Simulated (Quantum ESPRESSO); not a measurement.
# CaSe (Fm-3m): a volume series of phonon spectra, part 4 of 8

Which modes of CaSe drive its thermal expansion?

Experimental results on record:
- heat capacity C_P per formula unit 48.1 J/mol/K near room temperature (given in “High-Throughput Prediction of Finite-Temperature Properties using the Quasi-Harmonic Approximation”, 2016, arXiv:1603.06924)

Quantum ESPRESSO 7.5; DFT LDA, scalar-relativistic, plane waves, GBRV ultrasoft pseudopotentials.

So far. Step 3 (Finding the static equilibrium): After the last step pw.x solved the final cell once more on a basis chosen for it, which moves the energy without moving the atoms. Step 4 (Self-consistent run): On a basis chosen for the relaxed cell the pressure is 0.0060 GPa, small enough for phonons.

The database entry behind the starting cell differs from later determinations by our own check (0.1 to 0.3 % short, probably kX units), so it need not match the best structure at ambient conditions.

## Step 5: Born charges and dielectric tensor

In a polar crystal the Born charges and ε∞ give the long-range dipole term that a finite supercell misses. They are those of this k-mesh and were not tested on a denser one; where the gap is small they converge slowly, and the LO modes with them.

ph.in reads:

```
phonons
 &inputph
    prefix='x',
    outdir='./tmp',
    fildyn='x.dyn',
    tr2_ph=1.0d-18,
    epsil=.true.,
 /
0.000000000 0.000000000 0.000000000
```

scf.in reads:

```
 &control
    calculation='scf',
    prefix='x',
    outdir='./tmp',
    pseudo_dir='./pseudo',
    tprnfor=.true.,
    tstress=.true.,
 /
 &system
    ibrav=0,
    nat=2,
    ntyp=2,
    ecutwfc=30.0,
    ecutrho=180.0,
    occupations='fixed',
    nbnd=10,
 /
 &electrons
    conv_thr=1.0d-12,
    mixing_beta=0.7,
    electron_maxstep=100,
 /
ATOMIC_SPECIES
 Ca     40.0780  Ca.upf
 Se     78.9710  Se.upf
CELL_PARAMETERS angstrom
     0.000000000    2.895780054    2.895780054
     2.895780054    0.000000000    2.895780054
     2.895780054    2.895780054    0.000000000
ATOMIC_POSITIONS crystal
 Ca     0.000000000   0.000000000   0.000000000
 Se     0.500000000   0.500000000   0.500000000
K_POINTS automatic
 8 8 8 0 0 0
```

Run with:

```bash
$ OMP_NUM_THREADS=1 mpirun -n 8 ph.x -nk 8 -in ph.in > ph.out
```

Log:

```text
[banner, memory and clock lines left out]
Program PHONON v.7.5

     ./tmp/x.save/

     IMPORTANT: XC functional enforced from input :
     Exchange-correlation= PZ
                           (   1   1   0   0   0   0   0)
     Any further DFT definition will be discarded
     Please, verify this is what you really want

     G-vector sticks info

     Reading collected, re-writing distributed wavefunctions in ./tmp/

     Number and degeneracy of irreps per q-point
       N         xq(1)         xq(2)         xq(3)   N irreps
       1   0.000000000   0.000000000   0.000000000       2
        3   3

     Calculation of q =    0.0000000   0.0000000   0.0000000

     phonons

     bravais-lattice index     =            0
     lattice parameter (alat)  =       7.7389  a.u.
     unit-cell volume          =     327.7354 (a.u.)^3
     number of atoms/cell      =            2
     number of atomic types    =            2
     kinetic-energy cut-off    =      30.0000  Ry
     charge density cut-off    =     180.0000  Ry
     convergence threshold     =      1.0E-18
     beta                      =       0.7000
     number of iterations used =            4
     Exchange-correlation= PZ
                           (   1   1   0   0   0   0   0)

     celldm(1)=    7.73890  celldm(2)=    0.00000  celldm(3)=    0.00000
     celldm(4)=    0.00000  celldm(5)=    0.00000  celldm(6)=    0.00000

     crystal axes: (cart. coord. in units of alat)
               a(1) = (  0.0000  0.7071  0.7071 )
               a(2) = (  0.7071  0.0000  0.7071 )
               a(3) = (  0.7071  0.7071  0.0000 )

     reciprocal axes: (cart. coord. in units 2 pi/alat)
               b(1) = ( -0.7071  0.7071  0.7071 )
               b(2) = (  0.7071 -0.7071  0.7071 )
               b(3) = (  0.7071  0.7071 -0.7071 )

     Atoms inside the unit cell:

     Cartesian axes

     site n.  atom      mass           positions (alat units)
        1  Ca     40.0780   tau(    1) = (    0.00000    0.00000    0.00000  )
        2  Se     78.9710   tau(    2) = (    0.70711    0.70711    0.70711  )

     Computing dynamical matrix for
                    q = (   0.0000000   0.0000000   0.0000000 )

     49 Sym.Ops. (with q -> -q+G )

     G cutoff =  273.0685  (  13371 G-vectors)     FFT grid: ( 36, 36, 36)
     G cutoff =  182.0457  (   7391 G-vectors)  smooth grid: ( 27, 27, 27)
     number of k points=    29
                       cart. coord. in units 2pi/alat
        k(    1) = (   0.0000000   0.0000000   0.0000000), wk =   0.0039062
        k(    2) = (   0.0883883   0.0883883  -0.0883883), wk =   0.0312500
        k(    3) = (   0.1767767   0.1767767  -0.1767767), wk =   0.0312500
        k(    4) = (   0.2651650   0.2651650  -0.2651650), wk =   0.0312500
        k(    5) = (  -0.3535534  -0.3535534   0.3535534), wk =   0.0156250
        k(    6) = (   0.1767767   0.0000000   0.0000000), wk =   0.0234375
        k(    7) = (   0.2651650   0.0883883  -0.0883883), wk =   0.0937500
        k(    8) = (   0.3535534   0.1767767  -0.1767767), wk =   0.0937500
        k(    9) = (  -0.2651650  -0.4419417   0.4419417), wk =   0.0937500
        k(   10) = (  -0.1767767  -0.3535534   0.3535534), wk =   0.0937500
        k(   11) = (  -0.0883883  -0.2651650   0.2651650), wk =   0.0937500
        k(   12) = (   0.0000000  -0.1767767   0.1767767), wk =   0.0468750
        k(   13) = (   0.3535534   0.0000000   0.0000000), wk =   0.0234375
        k(   14) = (   0.4419417   0.0883883  -0.0883883), wk =   0.0937500
        k(   15) = (  -0.1767767  -0.5303301   0.5303301), wk =   0.0937500
        k(   16) = (  -0.0883883  -0.4419417   0.4419417), wk =   0.0937500
[...]
k(   22) = (   0.3535534   0.1767767   0.0000000), wk =   0.0937500
        k(   23) = (  -0.2651650  -0.4419417   0.6187184), wk =   0.1875000
        k(   24) = (  -0.1767767  -0.3535534   0.5303301), wk =   0.0937500
        k(   25) = (  -0.1767767  -0.5303301   0.7071068), wk =   0.0937500
        k(   26) = (  -0.0883883  -0.4419417   0.6187184), wk =   0.1875000
        k(   27) = (   0.0000000  -0.3535534   0.5303301), wk =   0.0937500
        k(   28) = (  -0.7071068   0.1767767  -0.0000000), wk =   0.0468750
        k(   29) = (  -0.7071068   0.3535534   0.0000000), wk =   0.0234375

     PseudoPot. # 1 for Ca read from file:
     ./pseudo/Ca.upf
     Pseudo is Ultrasoft + core correction, Zval = 10.0
     Using radial grid of  845 points,  6 beta functions with:
                l(1) =   0
                l(2) =   0
                l(3) =   1
                l(4) =   1
                l(5) =   2
                l(6) =   2
     Q(r) pseudized with  8 coefficients,  rinner =    1.500   1.500   1.500
                                                       1.500   1.500

     PseudoPot. # 2 for Se read from file:
     ./pseudo/Se.upf
     Pseudo is Ultrasoft + core correction, Zval =  6.0
     Using radial grid of  877 points,  6 beta functions with:
                l(1) =   0
                l(2) =   0
                l(3) =   1
                l(4) =   1
                l(5) =   2
                l(6) =   2
     Q(r) pseudized with  8 coefficients,  rinner =    1.300   1.300   1.300
                                                       1.300   1.300

     Mode symmetry, O_h (m-3m)  point group:

     Electric field:
     Dielectric constant
     Born effective charges as d Force / d E

     Atomic displacements:
     There are    2 irreducible representations

     Representation     1      3 modes -  To be done

     Representation     2      3 modes -  To be done

     Alpha used in Ewald sum =   1.8000

     Electric Fields Calculation

      thresh= 1.000E-02 alpha_mix =  0.700 |ddv_scf|^2 =  3.524E-07

      thresh= 5.936E-05 alpha_mix =  0.700 |ddv_scf|^2 =  2.397E-08

      thresh= 1.548E-05 alpha_mix =  0.700 |ddv_scf|^2 =  2.162E-10

      thresh= 1.470E-06 alpha_mix =  0.700 |ddv_scf|^2 =  2.382E-11

      thresh= 4.881E-07 alpha_mix =  0.700 |ddv_scf|^2 =  2.629E-13

      thresh= 5.128E-08 alpha_mix =  0.700 |ddv_scf|^2 =  1.446E-15

      thresh= 3.803E-09 alpha_mix =  0.700 |ddv_scf|^2 =  4.444E-17

      thresh= 6.666E-10 alpha_mix =  0.700 |ddv_scf|^2 =  6.819E-20

     End of electric fields calculation

          Dielectric constant in cartesian axis

          (       6.080047070       0.000000000       0.000000000 )
          (       0.000000000       6.080047070       0.000000000 )
          (       0.000000000       0.000000000       6.080047070 )

          Effective charges (d Force / dE) in cartesian axis without acoustic sum rule applied (asr)

           atom    1  Ca    Mean Z*:        2.35297
      Ex  (        2.35297       -0.00000       -0.00000 )
      Ey  (       -0.00000        2.35297       -0.00000 )
      Ez  (       -0.00000       -0.00000        2.35297 )
           atom    2  Se    Mean Z*:       -2.36138
      Ex  (       -2.36138        0.00000        0.00000 )
      Ey  (        0.00000       -2.36138        0.00000 )
      Ez  (        0.00000        0.00000       -2.36138 )

          Effective charges Sum: Mean:       -0.00841
             -0.00841        0.00000       -0.00000
              0.00000       -0.00841       -0.00000
             -0.00000       -0.00000       -0.00841

          Effective charges (d Force / dE) in cartesian axis with asr applied:
           atom    1  Ca    Mean Z*:        2.35718
      E*x (        2.35718       -0.00000       -0.00000 )
      E*y (       -0.00000        2.35718       -0.00000 )
      E*z (       -0.00000       -0.00000        2.35718 )
           atom    2  Se    Mean Z*:       -2.35718
      E*x (       -2.35718        0.00000        0.00000 )
      E*y (        0.00000       -2.35718        0.00000 )
      E*z (        0.00000        0.00000       -2.35718 )

     Representation #   1 modes #   1   2   3

     Self-consistent Calculation

      thresh= 1.000E-02 alpha_mix =  0.700 |ddv_scf|^2 =  1.340E-07

      thresh= 3.660E-05 alpha_mix =  0.700 |ddv_scf|^2 =  1.107E-08

      thresh= 1.052E-05 alpha_mix =  0.700 |ddv_scf|^2 =  6.886E-10

      thresh= 2.624E-06 alpha_mix =  0.700 |ddv_scf|^2 =  1.478E-11

      thresh= 3.844E-07 alpha_mix =  0.700 |ddv_scf|^2 =  3.240E-13

      thresh= 5.692E-08 alpha_mix =  0.700 |ddv_scf|^2 =  1.718E-15

      thresh= 4.144E-09 alpha_mix =  0.700 |ddv_scf|^2 =  7.571E-17

      thresh= 8.701E-10 alpha_mix =  0.700 |ddv_scf|^2 =  1.386E-19

     End of self-consistent calculation

     Convergence has been achieved

     Representation #   2 modes #   4   5   6

     Self-consistent Calculation

      thresh= 1.000E-02 alpha_mix =  0.700 |ddv_scf|^2 =  1.656E-06

      thresh= 1.287E-04 alpha_mix =  0.700 |ddv_scf|^2 =  2.538E-07

      thresh= 5.038E-05 alpha_mix =  0.700 |ddv_scf|^2 =  8.176E-10

      thresh= 2.859E-06 alpha_mix =  0.700 |ddv_scf|^2 =  3.303E-11

      thresh= 5.747E-07 alpha_mix =  0.700 |ddv_scf|^2 =  3.127E-13

      thresh= 5.592E-08 alpha_mix =  0.700 |ddv_scf|^2 =  6.241E-16

      thresh= 2.498E-09 alpha_mix =  0.700 |ddv_scf|^2 =  2.794E-17

      thresh= 5.286E-10 alpha_mix =  0.700 |ddv_scf|^2 =  2.108E-20

     End of self-consistent calculation

     Convergence has been achieved

     Number of q in the star =    1
     List of q in the star:
          1   0.000000000   0.000000000   0.000000000

          Dielectric constant in cartesian axis

          (       6.080047070       0.000000000       0.000000000 )
          (       0.000000000       6.080047070       0.000000000 )
          (       0.000000000       0.000000000       6.080047070 )

          Effective charges (d Force / dE) in cartesian axis without acoustic sum rule applied (asr)

           atom    1  Ca    Mean Z*:        2.35297
      Ex  (        2.35297       -0.00000       -0.00000 )
      Ey  (       -0.00000        2.35297       -0.00000 )
      Ez  (       -0.00000       -0.00000        2.35297 )
           atom    2  Se    Mean Z*:       -2.36138
      Ex  (       -2.36138        0.00000        0.00000 )
      Ey  (        0.00000       -2.36138        0.00000 )
      Ez  (        0.00000        0.00000       -2.36138 )

          Effective charges Sum: Mean:       -0.00841
             -0.00841        0.00000       -0.00000
              0.00000       -0.00841       -0.00000
             -0.00000       -0.00000       -0.00841

          Effective charges (d Force / dE) in cartesian axis with asr applied:
           atom    1  Ca    Mean Z*:        2.35718
      E*x (        2.35718       -0.00000       -0.00000 )
      E*y (       -0.00000        2.35718       -0.00000 )
      E*z (       -0.00000       -0.00000        2.35718 )
           atom    2  Se    Mean Z*:       -2.35718
      E*x (       -2.35718        0.00000        0.00000 )
      E*y (        0.00000       -2.35718        0.00000 )
      E*z (        0.00000        0.00000       -2.35718 )

     Diagonalizing the dynamical matrix

     q = (    0.000000000   0.000000000   0.000000000 )

 **************************************************************************
     freq (    1) =      -0.195846 [THz] =      -6.532728 [cm-1]
     freq (    2) =      -0.195846 [THz] =      -6.532728 [cm-1]
     freq (    3) =      -0.195846 [THz] =      -6.532728 [cm-1]
     freq (    4) =       5.749767 [THz] =     191.791578 [cm-1]
     freq (    5) =       5.749767 [THz] =     191.791578 [cm-1]
     freq (    6) =       5.749767 [THz] =     191.791578 [cm-1]
 **************************************************************************

     Mode symmetry, O_h (m-3m)  point group:

     freq (   1-   3) =         -6.5  [cm-1]   --> T_1u G_15  G_4- I
     freq (   4-   6) =        191.8  [cm-1]   --> T_1u G_15  G_4- I
```

The job ended after 53 s (8 MPI ranks of Arm Neoverse N1, shared host; 7.1 min of CPU time).

Numbers from this step:

* Γ frequencies: -6.53, -6.53, -6.53, 191.8, 191.8, 191.8 cm⁻¹ (negative: imaginary)
* Γ symmetry: T_1u G_15 G_4- I, T_1u G_15 G_4- I, T_1u G_15 G_4- I, T_1u G_15 G_4- I, T_1u G_15 G_4- I, T_1u G_15 G_4- I

ε∞:

```
6.08 0.00 0.00
0.00 6.08 0.00
0.00 0.00 6.08
```

Born charge (rows field, columns displacement), before the sum rule (e), principal values of the symmetric part by kind of site:

```tsv
atom	atoms with these values	low	middle	high	mean
Ca1	1	2.35	2.35	2.35	2.35
Se2	1	-2.36	-2.36	-2.36	-2.36
```

In full for Se2:

```
-2.36  0.00  0.00
 0.00 -2.36  0.00
 0.00  0.00 -2.36
```

The Born charges sum to zero within 0.0084 e; the rest is removed before use. Acoustic frequencies in this log differ from zero by the error of the sum rule, which ph.x does not impose.

[end of part 4 of 8]

[Logs are printed without paths, hosts, clocks, repeated set-up lines and the standing remarks that a program may print on its own settings, such as how far it seeks lower states.]

[Hosts, paths, dates, database ids (printed as entryN), source tags and the programs' standing remarks are cut or masked in the printed files.]

[A step with changed settings may run another functional than the one named; its input shows which.]

[Of the runs on displaced cells, only some may be shown.]
